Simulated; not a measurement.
# The hydrogen on a lattice site H_Br in Li6MgBr8 (Fm-3m) at charge −1, part 2 of 3

Aim: the structure, spin and electronic states of H_Br in Li6MgBr8 (Fm-3m) with charge −1. The model is a cell of 60 host atoms with 1 Br taken out and 1 H put in.

Plane-wave PAW DFT, PBEsol; relaxation and single points of a defect supercell at fixed charge in a uniform background.

So far: Set-up; Geometry, PBEsol.

**3. Single point**

Level of this step: plane-wave PAW DFT, PBEsol; single point of a charged defect supercell on the structure relaxed with PBEsol.

The relaxed structure is kept and the sampling changed to a 2×2×2 shifted mesh. This run also reports how far each state near the gap is spread, and the spin density at the nuclei.

The sampling is now a 2×2×2 shifted mesh.

Input file qm1_M1.point/input.yaml:

```yaml
crystal:
  checkpoint: "../qm1_M1.relax.run"
  host: checkpoint
total_charge: -1
basis:
  ecutwfc: 420
  xc_grid: 2
hamiltonian:
  xc: pbesol
kpoints:
  mp_grid: { grid: [2, 2, 2], shift: [0.5, 0.5, 0.5] }
magnetization:
  spin_polarized: true
  initial_magnetization: 1
  spin_locking: { lock_magnetization: hard }
scf:
  occupations: { method: fermi_dirac, width: 0.01 }
  max_iter: 80
output:
  forces: true
  eigenvalues: true
  charged_corrections:
    epsilon: 3.52
    static_epsilon: 11.03
    defect_position: [0.5, 0.5, 0.755052]
  eigenstates: { localisation: true }
  populations: true
  efg: {}
  band_densities: [{ bands: [v1, v1] }, { bands: [c1, c1] }]
  write_density: true
  write_potential: true
  volumetric_format: npy
checkpoint:
  read: "../qm1_M1.relax.run"
  write: "../qm1_M1.point.run"
  compress: false
  write_wavefunctions: false
  write_every: 100000
```

Command:

```bash
dft run input.yaml --threads 4 --pin off --max-ram 7536MiB --backend cpu --events-out ev --progress --plain --runs-dir out
```

Numbers of over 12 decimals in the logs are rounded to 6 here.

What it wrote:

```text
[...]
crystal.checkpoint: the structure is that of <dir>, a `relax` run, at its step 12: its result, under pbesol at a charge of -1 e; 60 atoms read, 0 with a starting moment; crystal.structure_sha256 for this input is
[...]
Crystal: 60 atoms, lattice volume = 1276.281 Å³
Basis set: ecut = 420 eV, 24885 PW (Γ), exchange–correlation on 150×150×150 points (8 copies of the dense FFT grid, shifted against one another)
Bands: 226, of which v1, the nominal top of the filled ones, is band 166 counted from 1 (165 counted from 0)
Symmetry: 1 space group operations
[...]
k-points: 4 of 8 (time reversal used)
[...]
Starting moments: Σ|m| = 1 μB on 60 of 60 sites; this step starts from the density that it was given
[...]
iter 1 solved again at ethr=1.44e-6 eV; its pass at ethr=3.10e-3 eV (dr2=4.76e-3 eV) is discarded
[...]
SCF iter   7: F=-97449.370361 eV  HF=-97449.370361 eV  |F-HF|=1.35e-9  |Δ(HF+E_count)|=   2.60e-8  Δρ=1.78e-7 (↑1.78e-7 ↓1.59e-7)  dr2=2.51e-9  dr2_m=5.92e-11  M=1.000 μB ∫|m|=1.031 μB  ethr=1.02e-11  ⟨swp⟩=8.5  Hψ=9851  notcnv=0
SCF 1 converged in 7 iterations: F = -97449.370361 eV  dr2 = 2.51e-9
[...]
SCF converged after 7 iterations
Stability checked in part: among states of this total moment the steps that led to this state did not find it unstable. No probe was made; neither looks for a lower state of another moment (fixed_total_moment; see scf.lower_state_search)
Magnetization: 1.0000 μB (166.0000 up, 165.0000 down)
Absolute magnetization: 1.0330 μB (∫|ρ↑−ρ↓|, with the PAW one-centre terms)
[...]
Per-site moments (μB) at R_I (Å): [(0.00085544, 1.113258), (0.048468, 1.104741), (0.00181045, 1.096648), [... 57 left out ...]
Free energy (F): -97449.370361 eV
[...]
Internal energy: -97449.370361 eV  (E = F + TS)
E sigma→0 (E₀):  -97449.370361 eV
Fermi energy:    7.214795 (↑ 7.232314, ↓ 4.923823) eV
[...]
--- Forces (eV/Å), atoms counted from 1 ---
  atom   1  Li    -0.00198032     0.00047783     0.00212862
  atom   2  Li     0.00808526    -0.00402334    -0.00355654
  [... 4 atoms left out ...]
  atom   7  Li    -0.00485649     0.01107488    -0.00497934
  [... 4 atoms left out ...]
  atom  12  Li    -0.00688032    -0.00497683    -0.00884323
  [... 3 atoms left out ...]
  atom  16  Li    -0.00646468    -0.00540381    -0.00646204
  [... 11 atoms left out ...]
  atom  28  Mg    -0.00254448    -0.00222755     0.00859068
  [... 1 atom left out ...]
  atom  30  Br    -0.00191329     0.01167944     0.00783432
  atom  31  Br     0.00861661    -0.00241011     0.00984502
  [... 10 atoms left out ...]
  atom  42  Br     0.01260066     0.01487831     0.01130330
  [... 9 atoms left out ...]
  atom  52  H      0.00789066    -0.00081968     0.03553509
  [... 6 atoms left out ...]
  atom  59  Br     0.01516952     0.01051703     0.00786288
  [... 1 atom left out ...]
  max |Σ_I F_I| component: 2.91e-5 eV/Å
--- PAW observables at the nuclei: V_zz in 10²¹ V/m², potentials from the cell's mean, atoms counted from 1 ---
  [... 2 lines on atoms farther from the defect left out ...]
  atom   2  Li V_zz =    -0.071214   η = 0.3022   by run symmetry: allowed
            electrostatic potential = -165.967508 V   contact ρ = 92.876355 e/Å³   contact ρ_s (e/Å³): all electrons +0.195950, valence +0.190147
  [... 8 lines on atoms farther from the defect left out ...]
  atom   7  Li V_zz =    -0.071324   η = 0.2973   by run symmetry: allowed
[...]
atom  12  Li V_zz =    -0.139060   η = 0.3281   by run symmetry: allowed
[...]
atom  16  Li V_zz =    -0.138377   η = 0.3193   by run symmetry: allowed
[...]
atom  28  Mg V_zz =    -1.606794   η = 0.0149   by run symmetry: allowed
[...]
atom  30  Br V_zz =    -3.205163   η = 0.8126   by run symmetry: allowed
[...]
atom  31  Br V_zz =    -3.180512   η = 0.8151   by run symmetry: allowed
[...]
atom  42  Br V_zz =    -3.012717   η = 0.8871   by run symmetry: allowed
[...]
atom  52  H  V_zz =    -0.536354   η = 0.7997   by run symmetry: allowed
[...]
atom  59  Br V_zz =    -3.025393   η = 0.8879   by run symmetry: allowed
[...]
--- Charged-cell corrections in eV (Makov–Payne, q = -1.000 e, ε = 3.520 of the electrons, 11.030 with the ions) ---
[...]
E_corr1          = +0.535018  (monopole, q²α_M/2εL)
  F Makov-Payne    = n/a  (the rows are of the electrons' constant alone; dft place-levels tells what screens the charge)
[...]
--- Band table (eV; the first three rows and the last of 8) ---
[...]
[... further k-points left out ...]
--- Löwdin populations: 60 sites ---
  site symbol       q [e]    m [muB]
     0     Li      2.4032     0.0034
     1     Li      2.5082     0.1634
  [... 4 atoms left out ...]
     6     Li      2.5071     0.1619
  [... 4 atoms left out ...]
    11     Li      2.3848     0.0253
  [... 3 atoms left out ...]
    15     Li      2.3842     0.0241
  [... 11 atoms left out ...]
    27     Mg      8.5752     0.0080
  [... 1 atom left out ...]
    29     Br      7.5527     0.0081
    30     Br      7.5526     0.0079
  [... 10 atoms left out ...]
    41     Br      7.5666     0.0070
  [... 9 atoms left out ...]
    51      H      1.6187     0.0175
  [... 6 atoms left out ...]
    58     Br      7.5665     0.0069
  [... 1 atom left out ...]
  spilling = 0.008351 (of n_electrons = 331.000000)
--- Band densities, each state counted as filled ---
  window                                       electrons  max residual (eV)  cut levels
  bands: [v1, v1]                    1.000000 + 1.000000             4.4e-4           0
  bands: [c1, c1]                    1.000000 + 1.000000             4.7e-4           0
```

The job ended after 4.2 min (4 threads of Arm Neoverse V1, shared host; peak memory 5.4 GiB; 16 min of CPU time).

In the SCF lines HF is the Harris–Foulkes energy and dr2 the Hartree energy of the density residual, in eV; the loop may stop once dr2 is under the threshold and the program's other checks hold. Hψ counts applications of the Hamiltonian.

Under PBEsol at a 2×2×2 shifted mesh the largest force component on this structure is 0.04 eV/Å.

States next to the filling edge at the first k-point, on the run's own zero (eigenstates.tsv). The participation number counts the atoms that a state is spread over, of 60; bands count from 0.

```tsv
spin	band	energy (eV)	occupation	participation	largest share on	share
down	159	2.001	1.00	24.2	Br53	0.10
down	160	2.007	1.00	27.1	Br53	0.08
down	161	2.079	1.00	29.9	Br54	0.05
down	162	2.162	1.00	24.1	Br56	0.10
down	163	2.171	1.00	21.5	Br54	0.11
down	164	2.444	1.00	4.3	H52	0.45
down	165	7.382	0.00	38.8	Mg26	0.06
down	166	7.797	0.00	43.5	Mg25	0.05
down	167	7.972	0.00	34.1	Mg28	0.10
down	168	8.085	0.00	41.5	Mg26	0.06
down	169	8.199	0.00	52.2	Li2	0.04
up	160	2.003	1.00	26.9	Br53	0.08
up	161	2.076	1.00	29.9	Br54	0.05
up	162	2.158	1.00	24.1	Br56	0.10
up	163	2.167	1.00	21.5	Br54	0.11
up	164	2.364	1.00	4.9	H52	0.41
up	165	6.909	1.00	13.4	Li2	0.15
up	166	7.615	0.00	32.7	Mg25	0.09
up	167	7.884	0.00	28.6	Mg28	0.11
up	168	7.987	0.00	54.5	Mg28	0.03
up	169	8.087	0.00	25.4	H52	0.08
up	170	8.105	0.00	53.7	Mg27	0.04
```

Under PBEsol at the first k-point of a 2×2×2 shifted mesh, the highest filled state is spin up, spread over 13 of 60 atoms, and the lowest empty one, 0.47 eV above it, is spin down, spread over 39 of 60 atoms.

Valence electrons by atom (Löwdin), nearest atoms first, with the excess over far atoms of the same element, which can also hold differences between inequivalent host sites (the log counts sites from 0):

```tsv
atom	distance from the centre (Å)	electrons	excess
H52	1.07	1.619	-
Li12	2.13	2.385	-0.018
Li16	2.14	2.384	-0.019
Mg28	2.49	8.575	-0.011
Li2	2.66	2.508	0.105
Li7	2.66	2.507	0.104
Br42	3.65	7.567	0.005
Br59	3.65	7.567	0.005
```

The largest moments in the atoms' spheres: Li2 0.05, Li7 0.05, H52 0.02, Mg26 0.01, Mg27 0.01, Br33 0.01 μB.

Isotropic hyperfine couplings from the contact spin densities (Fermi contact term with core polarisation, no dipolar part), the largest:

```tsv
atom	isotope	distance from the centre (Å)	contact spin density (e/Å³)	A (MHz)
Br46	79Br	3.95	1.82	303.2
Br39	79Br	3.95	1.81	301.8
Br33	79Br	3.97	1.77	295.5
Br60	79Br	3.89	0.951	158.3
Br44	79Br	3.89	0.942	156.8
Br30	79Br	3.78	0.874	145.6
Br49	79Br	7.62	0.856	142.6
Br31	79Br	3.78	0.855	142.4
Br50	79Br	7.66	0.762	126.8
Br51	79Br	7.66	0.762	126.8
```

Spin density in the ac plane at fractional y = 0.500, through the centre, with atoms of Li and Mg and Br within 0.45 Å of it.

Values in units of 1e-2 e/Å³, 13 rows by 16 columns, each cell a mean:
```
0.0 0.0 0.0 0.1 0.1 0.0 0.1 0.0 0.1 0.3 0.1 0.1 0.1 0.0 0.0 0.0
0.0 0.0 0.0 0.0 0.1 0.5 0.7 0.2 0.0 0.5 0.3 0.1 0.0 0.0 0.0 0.0
0.0 0.0 0.0 0.1 0.5 1.9 2.1 1.0 0.0 0.0 0.1 0.1 0.0 0.0 0.0 0.0
0.0 0.0 0.0 0.4 0.7 2.5 3.0 2.1 1.1 0.5 0.3 0.1 0.0 0.0 0.0 0.0
0.0 0.0 0.0 0.0 0.4 1.5 2.0 1.8 1.3 0.9 0.5 0.2 0.0 0.0 0.0 0.0
0.1 0.1 0.0 0.3 0.1 0.3 0.7 0.8 0.7 0.5 0.2 0.0 0.1 0.0 0.1 0.1
0.2 0.3 0.1 0.0 0.2 0.0 0.1 0.2 0.2 0.1 0.0 0.1 0.0 0.0 0.2 0.1
0.2 0.4 0.3 0.0 0.0 0.0 0.0 0.1 0.1 0.0 0.0 0.0 0.0 0.1 0.2 0.2
0.1 0.1 0.1 0.1 0.1 0.0 0.0 0.0 0.0 0.0 0.0 0.0 0.0 0.1 0.0 0.1
0.2 0.1 0.0 0.1 0.1 0.0 0.0 0.0 0.0 0.0 0.0 0.0 0.0 0.0 0.0 0.1
0.0 0.0 0.1 0.1 0.1 0.0 0.0 0.0 0.0 0.0 0.0 0.0 0.0 0.1 0.1 0.1
0.1 0.1 0.1 0.2 0.1 0.0 0.0 0.1 0.1 0.0 0.0 0.0 0.0 0.1 0.1 0.1
0.0 0.0 0.0 0.0 0.0 0.1 0.0 0.1 0.1 0.1 0.0 0.2 0.0 0.1 0.1 0.0
```
Columns run along a (10.8 Å), rows up along c (10.8 Å). Atoms in or near the plane, at fractional coordinates: Li at (0.26, 0.74), Li at (0.75, 0.25), Li at (0.25, 0.25), Li at (0.70, 0.76), Mg at (0.00, 0.50), Mg at (0.51, 0.98), Br at (0.26, 0.99), Br at (0.75, 0.50), Br at (0.24, 0.49), Br at (0.76, 0.01), Br at (0.00, 0.25), Br at (0.01, 0.74), Br at (0.50, 0.24).

Valence density in the ac plane at fractional y = 0.500, through the centre, with atoms of Li and Mg and Br within 0.45 Å of it. It is the smooth field of the valence electrons, not physical close to the nuclei.

Ten steps, logarithmic in the rise over the least value, from '_' (0 e/Å³) to '@' (20 e/Å³), each cell a mean:
```
________..::==--------::..::##@@%%--....----------::..______
__________::--------::..__..--++==..__....::----::..________
____________..::::....________........____........__________
::::..________________________..::::..__________________..::
----::..______....____________..::......====::________..----
::----::..__::****::____________....__::**##==______..::----
::----::..__::****::__________________..====::______..::----
----::..______....____________________________________..::--
::::..________..____________________________....________..::
....______..::::::..____________________..::::::::..______..
**--......----------..________________..::--------::..__..++
@@##::..::----::----::..______________..----::::==--....==@@
%%**....::----::----::..______________..------------....--##
--..____..::------::..________________..::--------....__..::
....______....::::..______________________........______....
--::....__________________....::....__________________..::--
------..______::..______..--------::..____..--::____..::----
::----::..__--##**::__..::----::----::..__==##**..__..::----
------::____--**++::__..::----::----::..__--**++..__..::----
----::..______....______::--------::..______..________..::--
....____________________....::::::..______........______....
__________....::::::..______......______..::----::..________
__________::--------::..____::--::____..::--------::..______
________..::----::----::..::##%%##::..::----::::----..______
```
Columns run along a (10.8 Å), rows up along c (10.8 Å). Atoms in or near the plane, at fractional coordinates: Li at (0.26, 0.74), Li at (0.75, 0.25), Li at (0.25, 0.25), Li at (0.70, 0.76), Mg at (0.00, 0.50), Mg at (0.51, 0.98), Br at (0.26, 0.99), Br at (0.75, 0.50), Br at (0.24, 0.49), Br at (0.76, 0.01), Br at (0.00, 0.25), Br at (0.01, 0.74), Br at (0.50, 0.24).

Electrostatic potential energy in the ac plane at fractional y = 0.500, through the centre, with atoms of Li and Mg and Br within 0.45 Å of it. With pseudopotentials it is smooth inside the atoms' cores, unlike the true potential.

Ten even steps from '0' (-72 eV) to '9' (10 eV), each cell a mean:
```
999998300279872026898411489999
999999744689986568999877899999
999999999999999899999999999999
899999999999999999999999999999
358999888899999999987679999985
015999755799999999975468999850
015999755799999999986679999850
468999888999999999999999999985
899999999999999999999999999999
889999989999999999999988999998
468998534799999999998522689875
037885000489999999996100289851
148996100489999999997200489862
788998645899999999999756899987
999999999999999999999999999999
889999999999999999999999999998
248999878899985468999877899962
016999655799840016998645799830
027999756799840016998766899851
679999888999974358999988999986
999999999999998899999999999999
999999988999999999999877899999
999999743689987778998511489999
999998300279873137897200179999
```
Columns run along a (10.8 Å; values clipped at the 3rd and 97th percentile), rows up along c (10.8 Å). Atoms in or near the plane, at fractional coordinates: Li at (0.26, 0.74), Li at (0.75, 0.25), Li at (0.25, 0.25), Li at (0.70, 0.76), Mg at (0.00, 0.50), Mg at (0.51, 0.98), Br at (0.26, 0.99), Br at (0.75, 0.50), Br at (0.24, 0.49), Br at (0.76, 0.01), Br at (0.00, 0.25), Br at (0.01, 0.74), Br at (0.50, 0.24).

(Continued in part 3 of 3.)

[Logs are printed without paths, hosts, clocks, repeated set-up lines and the standing remarks that a program may print on its own settings, such as how far it seeks lower states.]

[Hosts, paths, dates, database ids (printed as entryN), source tags and the programs' standing remarks are cut or masked in the printed files.]

[A defect's name tells the site on which it was built; relaxed atoms can leave that site.]

[For some hosts the program warned that the k-mesh of the response run may be too coarse for force constants and the static dielectric constant; such warnings are not shown here.]
